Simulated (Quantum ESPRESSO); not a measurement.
# BaMnO3: which magnetic order is lowest, part 2 of 2

Aim: find out which collinear order of BaMnO3 costs least.

Quantum ESPRESSO 7.5; PBE with U = 4 eV on Mn d (ortho-atomic projectors); plane waves with GBRV 1.5 PBE potentials, no spin-orbit coupling.

So far, absolute magnetization (μB): step 2 (run 1, typed as ferro ++) 6.88.

## 3. Run 2, typed as antiferro +−

Input file pw.in:

```
&CONTROL
  calculation = 'scf'
  prefix = 'pwscf'
  outdir = './tmp'
  pseudo_dir = './pseudo'
  disk_io = 'nowf'
/
&SYSTEM
  ibrav = 0
  celldm(1) = 8
  nat = 10
  ntyp = 4
  ecutwfc = 40
  ecutrho = 280
  nbnd = 57
  occupations = 'smearing'
  smearing = 'fd'
  degauss = 0.00367493
  nspin = 2
  starting_magnetization(1) = 0
  starting_magnetization(2) = 0.3
  starting_magnetization(3) = -0.3
  starting_magnetization(4) = 0
/
&ELECTRONS
  conv_thr = 2d-08
  electron_maxstep = 150
  mixing_beta = 0.3
/
ATOMIC_SPECIES
Ba    137.3270 ba_pbe_v1.uspp.F.UPF
Mn1    54.9380 mn_pbe_v1.5.uspp.F.UPF
Mn2    54.9380 mn_pbe_v1.5.uspp.F.UPF
O      15.9990 o_pbe_v1.2.uspp.F.UPF
CELL_PARAMETERS alat
   1.3462172696068    0.0000000000000    0.0000000000000
  -0.6731086348034    1.1658583544910    0.0000000000000
   0.0000000000000    0.0000000000000    1.1373316681060
ATOMIC_POSITIONS crystal
Ba      0.3333333333    0.6666666667    0.7500000000
Ba      0.6666666667    0.3333333333    0.2500000000
Mn1     0.0000000000    0.0000000000    0.0000000000
Mn2     0.0000000000    0.0000000000    0.5000000000
O       0.1495000000    0.2990000000    0.2500000000
O       0.8505000000    0.1495000000    0.7500000000
O       0.7010000000    0.8505000000    0.2500000000
O       0.8505000000    0.7010000000    0.7500000000
O       0.1495000000    0.8505000000    0.2500000000
O       0.2990000000    0.1495000000    0.7500000000
K_POINTS automatic
6 6 6 0 0 0
HUBBARD {ortho-atomic}
U Mn1-3d 4.0000
U Mn2-3d 4.0000
```

Run with:

```sh
> OMP_NUM_THREADS=1 mpirun -n 4 pw.x -nk 4 -in pw.in > pw.out
```

The log of the run:

```text
[banner, memory and clock lines left out]
Program PWSCF v.7.5 starts

     Message from routine setup:
     using ibrav=0 with symmetry is DISCOURAGED, use correct ibrav instead

     bravais-lattice index     =            0
     lattice parameter (alat)  =       8.0000  a.u.
     unit-cell volume          =     913.9407 (a.u.)^3
     number of atoms/cell      =           10
     number of atomic types    =            4
     number of electrons       =        86.00
     number of Kohn-Sham states=           57
     kinetic-energy cutoff     =      40.0000  Ry
     charge density cutoff     =     280.0000  Ry
     scf convergence threshold =      2.0E-08
     mixing beta               =       0.3000
     number of iterations used =            8  plain     mixing
     Exchange-correlation= SLA  PW   PBE  PBE
                           (   1   4   3   4   0   0   0)
     Hubbard projectors: ortho-atomic
     Hubbard parameters of DFT+U (Dudarev formulation) in eV:
     U(Mn1-3d) =  4.0000
     U(Mn2-3d) =  4.0000

     Internal variables: lda_plus_u =T, lda_plus_u_kind = 0

     Internal variables: orbital_resolved =F, hub_pot_fix =F, apply_U = F

     celldm(1)=   8.000000  celldm(2)=   0.000000  celldm(3)=   0.000000
     celldm(4)=   0.000000  celldm(5)=   0.000000  celldm(6)=   0.000000

     crystal axes: (cart. coord. in units of alat)
               a(1) = (   1.346217   0.000000   0.000000 )
               a(2) = (  -0.673109   1.165858   0.000000 )
               a(3) = (   0.000000   0.000000   1.137332 )

     reciprocal axes: (cart. coord. in units 2 pi/alat)
               b(1) = (  0.742822  0.428869 -0.000000 )
               b(2) = (  0.000000  0.857737  0.000000 )
               b(3) = (  0.000000 -0.000000  0.879251 )

     PseudoPot. # 1 for Ba read from file:
     ba_pbe_v1.uspp.F.UPF
     Pseudo is Ultrasoft + core correction, Zval = 10.0

     PseudoPot. # 2 for Mn read from file:
     mn_pbe_v1.5.uspp.F.UPF
     Pseudo is Ultrasoft + core correction, Zval = 15.0

     PseudoPot. # 3 for Mn read from file:
     mn_pbe_v1.5.uspp.F.UPF
     Pseudo is Ultrasoft + core correction, Zval = 15.0

     PseudoPot. # 4 for O  read from file:
     o_pbe_v1.2.uspp.F.UPF
     Pseudo is Ultrasoft + core correction, Zval =  6.0

     atomic species   valence    mass     pseudopotential
     Ba               10.00   137.32700     Ba( 1.00)
     Mn1              15.00    54.93800     Mn( 1.00)
     Mn2              15.00    54.93800     Mn( 1.00)
     O                 6.00    15.99900     O ( 1.00)

     Starting magnetic structure
     atomic species   magnetization
     Ba              0.000
     Mn1             0.300
     Mn2            -0.300
     O               0.000

     12 Sym. Ops., with inversion, found

   Cartesian axes

     site n.     atom                  positions (alat units)
         1        Ba     tau(   1) = (  -0.0000000   0.7772389   0.8529988  )
         2        Ba     tau(   2) = (   0.6731086   0.3886195   0.2843329  )
         3        Mn1    tau(   3) = (   0.0000000   0.0000000   0.0000000  )
         4        Mn2    tau(   4) = (   0.0000000   0.0000000   0.5686658  )
         5        O      tau(   5) = (   0.0000000   0.3485916   0.2843329  )
         6        O      tau(   6) = (   1.0443280   0.1742958   0.8529988  )
         7        O      tau(   7) = (   0.3712194   0.9915625   0.2843329  )
         8        O      tau(   8) = (   0.6731086   0.8172667   0.8529988  )
         9        O      tau(   9) = (  -0.3712194   0.9915625   0.2843329  )
        10        O      tau(  10) = (   0.3018892   0.1742958   0.8529988  )

     number of k points=    34  Fermi-Dirac smearing, width (Ry)=  0.0037
                       cart. coord. in units 2pi/alat
        k(    1) = (   0.0000000   0.0000000   0.0000000), wk =   0.0046296
        k(    2) = (   0.0000000   0.0000000   0.1465418), wk =   0.0092593
        k(    3) = (   0.0000000   0.0000000   0.2930837), wk =   0.0092593
        k(    4) = (   0.0000000   0.0000000  -0.4396255), wk =   0.0046296
        k(    5) = (   0.0000000   0.1429562   0.0000000), wk =   0.0277778
        [... 29 further k-points ...]

     Dense  grid:    72373 G-vectors     FFT dimensions: (  60,  60,  50)

     Smooth grid:    31297 G-vectors     FFT dimensions: (  45,  45,  40)

     Check: negative core charge=   -0.000022
     Generating pointlists ...
     new r_m :   0.2781 (alat units)  2.2252 (a.u.) for type    1
     new r_m :   0.1856 (alat units)  1.4845 (a.u.) for type    2
     new r_m :   0.1856 (alat units)  1.4845 (a.u.) for type    3
     new r_m :   0.1856 (alat units)  1.4845 (a.u.) for type    4

     Initial potential from superposition of free atoms

     starting charge      84.9698, renormalised to      86.0000

     negative rho (up, down):  9.603E-02 9.603E-02

     STARTING HUBBARD OCCUPATIONS:

     =================== HUBBARD OCCUPATIONS ===================
     ------------------------ ATOM    3 ------------------------
     Tr[ns(  3)] (up, down, total) =   5.00000  0.00000  5.00000
     Atomic magnetic moment for atom   3 =   5.00000
     [... lines left out ...]
     ------------------------ ATOM    4 ------------------------
     Tr[ns(  4)] (up, down, total) =   0.00000  5.00000  5.00000
     Atomic magnetic moment for atom   4 =  -5.00000
     [... lines left out ...]
     Number of occupied Hubbard levels =   10.0000

     Atomic wfc used for Hubbard projectors are orthogonalized

     Starting wfcs are   76 randomized atomic wfcs

     Self-consistent Calculation

     iteration #  1     ecut=    40.00 Ry     beta= 0.30
     Davidson diagonalization with overlap
     ethr =  1.00E-02,  avg # of iterations =  2.0

     =================== HUBBARD OCCUPATIONS ===================
     ------------------------ ATOM    3 ------------------------
     Tr[ns(  3)] (up, down, total) =   3.66925  0.41876  4.08800
     Atomic magnetic moment for atom   3 =   3.25049
     [... lines left out ...]
     ------------------------ ATOM    4 ------------------------
     Tr[ns(  4)] (up, down, total) =   0.41866  3.66924  4.08790
     Atomic magnetic moment for atom   4 =  -3.25058
     [... lines left out ...]
     Number of occupied Hubbard levels =    8.1759

     negative rho (up, down):  9.366E-02 9.366E-02

     total energy              =    -756.10448012 Ry
     estimated scf accuracy    <       4.47585863 Ry

     total magnetization       =    -0.00 Bohr mag/cell
     absolute magnetization    =     7.06 Bohr mag/cell

     iteration #  2     ecut=    40.00 Ry     beta= 0.30
     Davidson diagonalization with overlap
     ethr =  5.20E-03,  avg # of iterations =  4.5

     negative rho (up, down):  9.258E-02 9.258E-02

     total energy              =    -756.84909119 Ry
     estimated scf accuracy    <       1.69858643 Ry

     total magnetization       =     0.00 Bohr mag/cell
     absolute magnetization    =     7.18 Bohr mag/cell

     [... further iterations left out ...]

     iteration # 13     ecut=    40.00 Ry     beta= 0.30
     Davidson diagonalization with overlap
     ethr =  2.47E-10,  avg # of iterations =  2.2

     negative rho (up, down):  8.848E-02 8.848E-02

     total energy              =    -757.17529704 Ry
     estimated scf accuracy    <       0.00000005 Ry

     total magnetization       =    -0.00 Bohr mag/cell
     absolute magnetization    =     6.81 Bohr mag/cell

     iteration # 14     ecut=    40.00 Ry     beta= 0.30
     Davidson diagonalization with overlap
     ethr =  5.87E-11,  avg # of iterations =  2.0

     negative rho (up, down):  8.848E-02 8.848E-02

     Magnetic moment per site  (integrated on atomic sphere of radius R)
     atom   1 (R=0.278)  charge=  6.8746  magn= -0.0000
     atom   2 (R=0.278)  charge=  6.8746  magn= -0.0000
     atom   3 (R=0.186)  charge= 11.7553  magn=  2.6237
     atom   4 (R=0.186)  charge= 11.7553  magn= -2.6237
     atom   5 (R=0.186)  charge=  5.2524  magn=  0.0000
     atom   6 (R=0.186)  charge=  5.2524  magn=  0.0000
     atom   7 (R=0.186)  charge=  5.2524  magn=  0.0000
     atom   8 (R=0.186)  charge=  5.2524  magn=  0.0000
     atom   9 (R=0.186)  charge=  5.2524  magn=  0.0000
     atom  10 (R=0.186)  charge=  5.2524  magn=  0.0000

     End of self-consistent calculation

     =================== HUBBARD OCCUPATIONS ===================
     ------------------------ ATOM    3 ------------------------
     Tr[ns(  3)] (up, down, total) =   4.05768  1.06036  5.11804
     Atomic magnetic moment for atom   3 =   2.99732
     [... lines left out ...]
     ------------------------ ATOM    4 ------------------------
     Tr[ns(  4)] (up, down, total) =   1.06036  4.05769  5.11805
     Atomic magnetic moment for atom   4 =  -2.99733
     [... lines left out ...]
     Number of occupied Hubbard levels =   10.2361

     [... lines left out ...]
     the Fermi energy is    10.4955 ev

!    total energy              =    -757.17529723 Ry
     estimated scf accuracy    <          7.8E-09 Ry
     smearing contrib. (-TS)   =      -0.00000000 Ry
     internal energy E=F+TS    =    -757.17529723 Ry

     The total energy is F=E-TS. E is the sum of the following terms:
     one-electron contribution =    -473.10879405 Ry
     hartree contribution      =     283.53879821 Ry
     xc contribution           =    -152.79254912 Ry
     ewald contribution        =    -415.19796973 Ry
     Hubbard energy            =       0.38521747 Ry

     total magnetization       =    -0.00 Bohr mag/cell
     absolute magnetization    =     6.81 Bohr mag/cell

     convergence has been achieved in  14 iterations
```

It took 2.2 min on 4 MPI ranks of Arm Neoverse V1, shared host; peak memory 1.2 GiB.

Spin moment in the atom's sphere by atom:

| atom | spin moment in the atom's sphere (μB) |
| --- | --- |
| Ba1 | 0.00 |
| Ba2 | 0.00 |
| Mn3 | 2.62 |
| Mn4 | -2.62 |
| O5 | 0.00 |
| O6 | 0.00 |
| O7 | 0.00 |
| O8 | 0.00 |
| O9 | 0.00 |
| O10 | 0.00 |

Read from the output:

```
smearing term TS       : 2.41e-11 eV
magnetization          : 0 μB
absolute magnetization : 6.814 μB
final state            : antiferromagnetic
```

## 4. Start 3: no spin polarisation

Edit pw.in of step 3 so:

```diff
@@ -11,3 +11,3 @@
   nat = 10
-  ntyp = 4
+  ntyp = 3
   ecutwfc = 40
@@ -18,7 +18,2 @@
   degauss = 0.00367493
-  nspin = 2
-  starting_magnetization(1) = 0
-  starting_magnetization(2) = 0.3
-  starting_magnetization(3) = -0.3
-  starting_magnetization(4) = 0
 /
@@ -31,4 +26,3 @@
 Ba    137.3270 ba_pbe_v1.uspp.F.UPF
-Mn1    54.9380 mn_pbe_v1.5.uspp.F.UPF
-Mn2    54.9380 mn_pbe_v1.5.uspp.F.UPF
+Mn     54.9380 mn_pbe_v1.5.uspp.F.UPF
 O      15.9990 o_pbe_v1.2.uspp.F.UPF
@@ -41,4 +35,4 @@
 Ba      0.6666666667    0.3333333333    0.2500000000
-Mn1     0.0000000000    0.0000000000    0.0000000000
-Mn2     0.0000000000    0.0000000000    0.5000000000
+Mn      0.0000000000    0.0000000000    0.0000000000
+Mn      0.0000000000    0.0000000000    0.5000000000
 O       0.1495000000    0.2990000000    0.2500000000
@@ -52,3 +46,2 @@
 HUBBARD {ortho-atomic}
-U Mn1-3d 4.0000
-U Mn2-3d 4.0000
+U Mn-3d 4.0000
```

The log of the run:

```text
     [... lines left out ...]
Program PWSCF v.7.5 starts
     [... lines left out ...]
     number of atoms/cell      =           10
     [... lines left out ...]
     number of electrons       =        86.00
     number of Kohn-Sham states=           57
     kinetic-energy cutoff     =      40.0000  Ry
     charge density cutoff     =     280.0000  Ry
     scf convergence threshold =      2.0E-08
     [... lines left out ...]
     24 Sym. Ops., with inversion, found (12 have fractional translation)
     [... lines left out ...]
     number of k points=    28  Fermi-Dirac smearing, width (Ry)=  0.0037
     [... lines left out ...]
     iteration # 14     ecut=    40.00 Ry     beta= 0.30
     [... lines left out ...]
     Tr[ns(  3)] =   5.38360
     [... lines left out ...]
     Tr[ns(  4)] =   5.38360
     [... lines left out ...]
     the Fermi energy is    10.3181 ev
!    total energy              =    -756.79232974 Ry
     estimated scf accuracy    <       0.00000001 Ry
     smearing contrib. (-TS)   =      -0.00360035 Ry
     [... lines left out ...]
     convergence has been achieved in  14 iterations
```

The job ended after 55 s (4 MPI ranks; peak memory 0.97 GiB).

Numbers from this step:

- smearing term TS: 0.04899 eV
- final state: non-magnetic (no spin polarisation)

## 5. The states side by side

An order is kept where moments of 0.15 μB or more survive with the typed signs; meshes match where a doubled cell samples the same k points as the first cell.

Orders:

| start | final state | typed order kept | energy over the lowest (meV a seeded atom) | largest site moment (μB) | net moment (μB a cell of the first run) | mesh matched | CPU time (s) |
| --- | --- | --- | --- | --- | --- | --- | --- |
| ferro ++ | ferromagnetic | yes | 103.5 | 2.695 | 6 | yes | 495.5 |
| antiferro +- | antiferromagnetic | yes | 0 | 2.624 | 0 | yes | 530 |
| no spin polarisation | non-magnetic | - | 2605 | 0 | 0 | yes | 220.5 |

## 6. Occupations of the corrected shells in the lowest state

Occupations of the Hubbard shells:

```
block  type  shell  spin  electrons             occupation numbers
    3   Mn1     3d    up      4.058  0.545 0.545 0.977 0.996 0.996
    3   Mn1     3d  down       1.06  0.121 0.121 0.144 0.337 0.337
    4   Mn2     3d    up       1.06  0.121 0.121 0.144 0.337 0.337
    4   Mn2     3d  down      4.058  0.545 0.545 0.977 0.996 0.996
```

## 7. Summary of results

| Item | Value |
| --- | --- |
| lowest state found | antiferromagnetic (from antiferro +-) |
| largest site moment | 2.62 μB |
| next state with moments | ferromagnetic, 103 meV a seeded atom higher |
| state without moments (under the same U) | 2605 meV a seeded atom higher |

What this shows: Under a U the spinless run pays the Hubbard penalty of a partly filled shell, so its energy overstates what forming the moments gains. This is the lowest of 3 collinear or spinless starts, no proof of the ground state. In another run degenerate orbitals of a corrected shell are partly filled, so under the U its energy may be too high.

[Logs and program files are shortened in this print: banners, set-up blocks, solver, clock and traceback lines can be left out without a mark of their own.]

[Logs are printed without paths, hosts, clocks, repeated set-up lines and the standing remarks that a program may print on its own settings, such as how far it seeks lower states.]

[Hosts, paths, dates, database ids (printed as entryN), source tags and the programs' standing remarks are cut or masked in the printed files.]

[Where a cell is said to come from a database of computed structures, the database is the Materials Project.]
